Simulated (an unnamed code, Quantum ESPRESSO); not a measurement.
## KF (Pm-3m): potentials for phonons

Wanted: the same phonon run on KF (Pm-3m) at several levels.

Program: Quantum ESPRESSO 7.5. Level of theory: DFT LDA, scalar-relativistic, plane waves, JTH PAW pseudopotentials. Results are calculated unless marked as measured.

## 1. The starting structure

The structure is cubic, space group Pm-3m (No. 221). The conventional cell has a = 3.259 Å, b = 3.259 Å, c = 3.259 Å, α = 90.00°, β = 90.00°, γ = 90.00°. Nearest to K lie 8 F at 2.82 Å. Nearest to F lie 8 K at 2.82 Å. Farther neighbours and most contacts between anions are not listed.

## 2. A first look

A cheap run with smearing and empty bands tells whether the crystal has a gap, which decides between fixed occupations and smearing later on.

File probe.in:

```
&control
   calculation = 'scf'
   prefix = 'x'
   outdir = './tmp'
   pseudo_dir = './pseudo'
   tprnfor = .true.
   tstress = .true.
   verbosity = 'high'
/
&system
   ibrav = 0
   nat = 2
   ntyp = 2
   ecutwfc = 50.0
   ecutrho = 250.0
   occupations = 'smearing'
   smearing = 'gaussian'
   degauss = 0.01
/
&electrons
   conv_thr = 1.0d-07
   mixing_beta = 0.7
   electron_maxstep = 100
/
ATOMIC_SPECIES
 K      39.0983  K.upf
 F      18.9984  F.upf
CELL_PARAMETERS angstrom
     3.258955000    0.000000000    0.000000000
     0.000000000    3.258955000    0.000000000
     0.000000000    0.000000000    3.258955000
ATOMIC_POSITIONS crystal
 K      0.000000000   0.000000000   0.000000000
 F      0.500000000   0.500000000   0.500000000
K_POINTS automatic
 6 6 6 0 0 0
```

On the command line:

```console
> OMP_NUM_THREADS=1 mpirun -n 2 pw.x -nk 2 -in probe.in > probe.out
```

Log:

```text
[banners, grids, parts of the stress and lines that vanish by symmetry left out]
Program PWSCF v.7.5
     file K.upf: wavefunction(s)  3S 4S 3P 4P 0D renormalized
     file F.upf: wavefunction(s)  0S 2P 0P renormalized
[...]
kinetic-energy cutoff     =      50.0000  Ry
     charge density cutoff     =     250.0000  Ry
     scf convergence threshold =      1.0E-07
[...]
Exchange-correlation= SLA PW NOGX NOGC
                           (   1   4   0   0   0   0   0)
[...]
48 Sym. Ops., with inversion, found
[...]
(     0          1          0      )
                  (     0          0          1      )
[...]
(  0.0000000  1.0000000  0.0000000 )
                  (  0.0000000  0.0000000  1.0000000 )
[...]
(     0         -1          0      )
                  (     0          0          1      )
[...]
(  0.0000000 -1.0000000  0.0000000 )
[...]
(     0          0          1      )
                  (     1          0          0      )
[...]
( -1.0000000  0.0000000  0.0000000 )
                  (  0.0000000  1.0000000  0.0000000 )
[...]
number of k points=    20  Gaussian smearing, width (Ry)=  0.0100
[...]
End of self-consistent calculation
[...]
the Fermi energy is     7.3714 ev
!    total energy              =    -168.36677333 Ry
[...]
convergence has been achieved in   7 iterations
[...]
atom    1 type  1   force =     0.00000000    0.00000000    0.00000000
     atom    2 type  2   force =     0.00000000    0.00000000    0.00000000
[...]
Total force =     0.000000     Total SCF correction =     0.000000
[...]
total   stress  (Ry/bohr**3)                   (kbar)     P=      -58.46
[...]
XML data file, charge density, pseudopotentials, collected wavefunctions

   JOB DONE.
```

The job ended after 5.7 s (2 MPI ranks of Arm Neoverse N1, shared host; 11 s of CPU time).

This step gave:

```
volume per atom   : 17.31 Å³
pressure          : -5.846 GPa
gap on the k-mesh : 5.912 eV
```

A gap of 5.9 eV opens on this mesh, so the crystal is taken as an insulator; the start stands at -5.8 GPa.

## 3. Relaxation

Frequencies change by per cents with a per cent of volume, so the structure is first brought to rest at this level of theory.

File relax.in:

```
&control
   calculation = 'vc-relax'
   prefix = 'x'
   outdir = './tmp'
   pseudo_dir = './pseudo'
   tprnfor = .true.
   tstress = .true.
   forc_conv_thr = 2.0d-05
   etot_conv_thr = 1.0d-07
   nstep = 40
/
&system
   ibrav = 0
   nat = 2
   ntyp = 2
   ecutwfc = 50.0
   ecutrho = 250.0
   occupations = 'fixed'
   nbnd = 10
/
&electrons
   conv_thr = 1.0d-11
   mixing_beta = 0.7
   electron_maxstep = 100
/
&ions
/
&cell
   press_conv_thr = 0.1
/
ATOMIC_SPECIES
 K      39.0983  K.upf
 F      18.9984  F.upf
CELL_PARAMETERS angstrom
     3.258955000    0.000000000    0.000000000
     0.000000000    3.258955000    0.000000000
     0.000000000    0.000000000    3.258955000
ATOMIC_POSITIONS crystal
 K      0.000000000   0.000000000   0.000000000
 F      0.500000000   0.500000000   0.500000000
K_POINTS automatic
 6 6 6 0 0 0
```

On the command line:

```console
> OMP_NUM_THREADS=1 mpirun -n 2 pw.x -nk 2 -in relax.in > relax.out
```

Log:

```text
[banners, grids, parts of the stress and lines that vanish by symmetry left out]
[banner, memory and clock lines left out]
Program PWSCF v.7.5

[...]
kinetic-energy cutoff     =      50.0000  Ry
     charge density cutoff     =     250.0000  Ry
     scf convergence threshold =      1.0E-11
[...]
energy convergence thresh.=      1.0E-07
     force convergence thresh. =      2.0E-05
     press convergence thresh. =      1.0E-01
     Exchange-correlation= SLA PW NOGX NOGC
                           (   1   4   0   0   0   0   0)
[...]
48 Sym. Ops., with inversion, found
[...]
number of k points=    20
[...]
End of self-consistent calculation
[...]
highest occupied, lowest unoccupied level (ev):     2.2626    8.1742
!    total energy              =    -168.36677333 Ry
[...]
convergence has been achieved in  14 iterations
[...]
atom    1 type  1   force =     0.00000000    0.00000000    0.00000000
     atom    2 type  2   force =     0.00000000    0.00000000    0.00000000
     Total force =     0.000000     Total SCF correction =     0.000000
[...]
total   stress  (Ry/bohr**3)                   (kbar)     P=      -58.58
[...]
number of bfgs steps    =   0
[...]
CELL_PARAMETERS (angstrom)
[...]
ATOMIC_POSITIONS (crystal)
K                0.0000000000        0.0000000000        0.0000000000
F                0.5000000000        0.5000000000        0.5000000000
[...]
New effective cutoffs (rho, wfc):  252.74   51.00
[...]
End of self-consistent calculation
[...]
highest occupied, lowest unoccupied level (ev):     2.5013    8.6209
!    total energy              =    -168.36937845 Ry
[...]
convergence has been achieved in  15 iterations
[...]
atom    1 type  1   force =     0.00000000    0.00000000    0.00000000
     atom    2 type  2   force =     0.00000000    0.00000000    0.00000000
     Total force =     0.000000     Total SCF correction =     0.000000
[...]
total   stress  (Ry/bohr**3)                   (kbar)     P=      -52.13
[...]
number of bfgs steps    =   1
[...]
WARNING: bfgs curvature condition failed, Theta= 0.917
[...]
CELL_PARAMETERS (angstrom)
[...]
ATOMIC_POSITIONS (crystal)
K                0.0000000000        0.0000000000        0.0000000000
F                0.5000000000        0.5000000000        0.5000000000
[...]
New effective cutoffs (rho, wfc):  260.54   52.58
[...]
End of self-consistent calculation
[...]
highest occupied, lowest unoccupied level (ev):     2.8811    9.3372
!    total energy              =    -168.37254807 Ry
[...]
convergence has been achieved in  16 iterations
[...]
atom    1 type  1   force =     0.00000000    0.00000000    0.00000000
     atom    2 type  2   force =     0.00000000    0.00000000    0.00000000
     Total force =     0.000000     Total SCF correction =     0.000000
[...]
total   stress  (Ry/bohr**3)                   (kbar)     P=      -39.45
[...]
number of bfgs steps    =   2
[...]
CELL_PARAMETERS (angstrom)
[...]
ATOMIC_POSITIONS (crystal)
[...]
New effective cutoffs (rho, wfc):  272.93   55.08
[...]
End of self-consistent calculation
[...]
highest occupied, lowest unoccupied level (ev):     3.5040   10.5261
!    total energy              =    -168.37519193 Ry
[...]
convergence has been achieved in  18 iterations
[...]
atom    1 type  1   force =     0.00000000    0.00000000    0.00000000
     atom    2 type  2   force =     0.00000000    0.00000000    0.00000000
     Total force =     0.000000     Total SCF correction =     0.000000
[...]
total   stress  (Ry/bohr**3)                   (kbar)     P=      -11.69
[...]
number of bfgs steps    =   3
[...]
CELL_PARAMETERS (angstrom)
[...]
ATOMIC_POSITIONS (crystal)
[...]
New effective cutoffs (rho, wfc):  278.07   56.11
[...]
End of self-consistent calculation
[...]
highest occupied, lowest unoccupied level (ev):     3.7704   11.0370
!    total energy              =    -168.37536719 Ry
[...]
convergence has been achieved in  19 iterations
[...]
atom    1 type  1   force =     0.00000000    0.00000000    0.00000000
     atom    2 type  2   force =     0.00000000    0.00000000    0.00000000
     Total force =     0.000000     Total SCF correction =     0.000000
[...]
total   stress  (Ry/bohr**3)                   (kbar)     P=        2.87
[...]
number of bfgs steps    =   4
[...]
CELL_PARAMETERS (angstrom)
[...]
ATOMIC_POSITIONS (crystal)
[...]
New effective cutoffs (rho, wfc):  277.06   55.91
[...]
End of self-consistent calculation
[...]
highest occupied, lowest unoccupied level (ev):     3.7164   10.9358
!    total energy              =    -168.37537710 Ry
[...]
convergence has been achieved in  20 iterations
[...]
atom    1 type  1   force =     0.00000000    0.00000000    0.00000000
     atom    2 type  2   force =     0.00000000    0.00000000    0.00000000
     Total force =     0.000000     Total SCF correction =     0.000000
[...]
total   stress  (Ry/bohr**3)                   (kbar)     P=       -0.14
[...]
number of bfgs steps    =   5
[...]
CELL_PARAMETERS (angstrom)
[...]
ATOMIC_POSITIONS (crystal)
[...]
New effective cutoffs (rho, wfc):  277.11   55.92
[...]
End of self-consistent calculation
[...]
highest occupied, lowest unoccupied level (ev):     3.7188   10.9406
!    total energy              =    -168.37537712 Ry
[...]
convergence has been achieved in  20 iterations
[...]
atom    1 type  1   force =     0.00000000    0.00000000    0.00000000
     atom    2 type  2   force =     0.00000000    0.00000000    0.00000000
     Total force =     0.000000     Total SCF correction =     0.000000
[...]
total   stress  (Ry/bohr**3)                   (kbar)     P=       -0.00
[...]
bfgs converged in   7 scf cycles and   6 bfgs steps
[...]
End of BFGS Geometry Optimization
     Final enthalpy           =    -168.3753771203 Ry
     File ./tmp/x.bfgs deleted, as requested
[...]
CELL_PARAMETERS (angstrom)
[...]
ATOMIC_POSITIONS (crystal)
K                0.0000000000        0.0000000000        0.0000000000
F                0.5000000000        0.5000000000        0.5000000000
[...]
Final scf calculation at the relaxed structure.
[...]
kinetic-energy cutoff     =      50.0000  Ry
     charge density cutoff     =     250.0000  Ry
     scf convergence threshold =      1.0E-13
[...]
press convergence thresh. =      1.0E-01
     Exchange-correlation= SLA PW NOGX NOGC
                           (   1   4   0   0   0   0   0)
[...]
48 Sym. Ops., with inversion, found
[...]
number of k points=    20
[...]
End of self-consistent calculation
[...]
highest occupied, lowest unoccupied level (ev):     3.7184   10.9405
!    total energy              =    -168.37421191 Ry
[...]
convergence has been achieved in  16 iterations
[...]
atom    1 type  1   force =     0.00000000    0.00000000    0.00000000
     atom    2 type  2   force =     0.00000000    0.00000000    0.00000000
     Total force =     0.000000     Total SCF correction =     0.000000
[...]
total   stress  (Ry/bohr**3)                   (kbar)     P=        1.84
[...]
XML data file, charge density, pseudopotentials, collected wavefunctions
```

Run time: 64 s. Hardware: 2 MPI ranks; 2.1 min of CPU time.

Relaxation path:

| step | energy less that of the first step (eV) | largest force (eV/Å) | pressure (GPa) | volume (Å³) |
| --- | --- | --- | --- | --- |
| 1 | 0.0000 | 0.0000 | -5.86 | 34.61 |
| 2 | -0.0354 | 0.0000 | -5.21 | 33.59 |
| 3 | -0.0786 | 0.0000 | -3.95 | 32.09 |
| 4 | -0.1145 | 0.0000 | -1.17 | 29.93 |
| 5 | -0.1169 | 0.0000 | 0.29 | 29.11 |
| 6 | -0.1171 | 0.0000 | -0.01 | 29.26 |
| 7 | -0.1171 | 0.0000 | 0.00 | 29.26 |
| 8 | -0.1012 | 0.0000 | 0.18 | 29.26 |

| conventional cell, symmetrised | before | after | change |
| --- | --- | --- | --- |
| a (Å) | 3.259 | 3.081 | -5.4 % |
| b (Å) | 3.259 | 3.081 | -5.4 % |
| c (Å) | 3.259 | 3.081 | -5.4 % |
| volume (Å³/atom) | 17.31 | 14.63 | -15.5 % |

The relaxed structure:

```xyz
2
Lattice="3.0814 0.0000 0.0000 0.0000 3.0814 0.0000 0.0000 0.0000 3.0814" Properties=species:S:1:pos:R:3 pbc="T T T"
K     0.0000    0.0000    0.0000
F     1.5407    1.5407    1.5407
```

The last row of the table of steps is pw.x's closing run on a basis chosen anew for the final cell, so its energy can jump.

Numbers from this step:

- volume per atom: 14.63 Å³
- pressure: 0.1840 GPa
- gap on the k-mesh: 7.222 eV

The volume changes by -15.5 % from the cell with which this run began.

## 4. Self-consistent run for the response

Perturbation theory inherits every error of the wavefunctions, so the threshold is set near the limit of the arithmetic. With a gap, occupations are fixed, which also allows the response to an electric field.

File scf.in:

```
&control
   calculation = 'scf'
   prefix = 'x'
   outdir = './tmp'
   pseudo_dir = './pseudo'
   tprnfor = .true.
   tstress = .true.
/
&system
   ibrav = 0
   nat = 2
   ntyp = 2
   ecutwfc = 50.0
   ecutrho = 250.0
   occupations = 'fixed'
   nbnd = 10
/
&electrons
   conv_thr = 1.0d-12
   mixing_beta = 0.7
   electron_maxstep = 100
/
ATOMIC_SPECIES
 K      39.0983  K.upf
 F      18.9984  F.upf
CELL_PARAMETERS angstrom
     3.081367047    0.000000000    0.000000000
     0.000000000    3.081367047    0.000000000
     0.000000000    0.000000000    3.081367047
ATOMIC_POSITIONS crystal
 K      0.000000000   0.000000000   0.000000000
 F      0.500000000   0.500000000   0.500000000
K_POINTS automatic
 8 8 8 0 0 0
```

On the command line:

```console
> OMP_NUM_THREADS=1 mpirun -n 2 pw.x -nk 2 -in scf.in > scf.out
```

Log:

```text
[banners, grids, parts of the stress and lines that vanish by symmetry left out]
[banner, memory and clock lines left out]
Program PWSCF v.7.5

[...]
kinetic-energy cutoff     =      50.0000  Ry
     charge density cutoff     =     250.0000  Ry
     scf convergence threshold =      1.0E-12
[...]
Exchange-correlation= SLA PW NOGX NOGC
                           (   1   4   0   0   0   0   0)
[...]
48 Sym. Ops., with inversion, found
[...]
number of k points=    35
[...]
End of self-consistent calculation
[...]
highest occupied, lowest unoccupied level (ev):     3.7183   10.9405
!    total energy              =    -168.37421492 Ry
[...]
convergence has been achieved in  14 iterations
[...]
atom    1 type  1   force =     0.00000000    0.00000000    0.00000000
     atom    2 type  2   force =     0.00000000    0.00000000    0.00000000
     Total force =     0.000000     Total SCF correction =     0.000000
[...]
total   stress  (Ry/bohr**3)                   (kbar)     P=        1.83
[...]
XML data file, charge density, pseudopotentials, collected wavefunctions
```

The job ended after 11 s (2 MPI ranks).

Read from the output:

| Quantity | Value |
| --- | --- |
| pressure | 0.1830 GPa |

The cell stands at 0.18 GPa, close enough for phonons.

(Part 1 of 3 ends here.)

[Host names and launcher messages were left out of these logs when they were recorded.]

[Logs are printed without paths, hosts, clocks, repeated set-up lines and the standing remarks that a program may print on its own settings, such as how far it seeks lower states.]

[Hosts, paths, dates, database ids (printed as entryN), source tags and the programs' standing remarks are cut or masked in the printed files.]
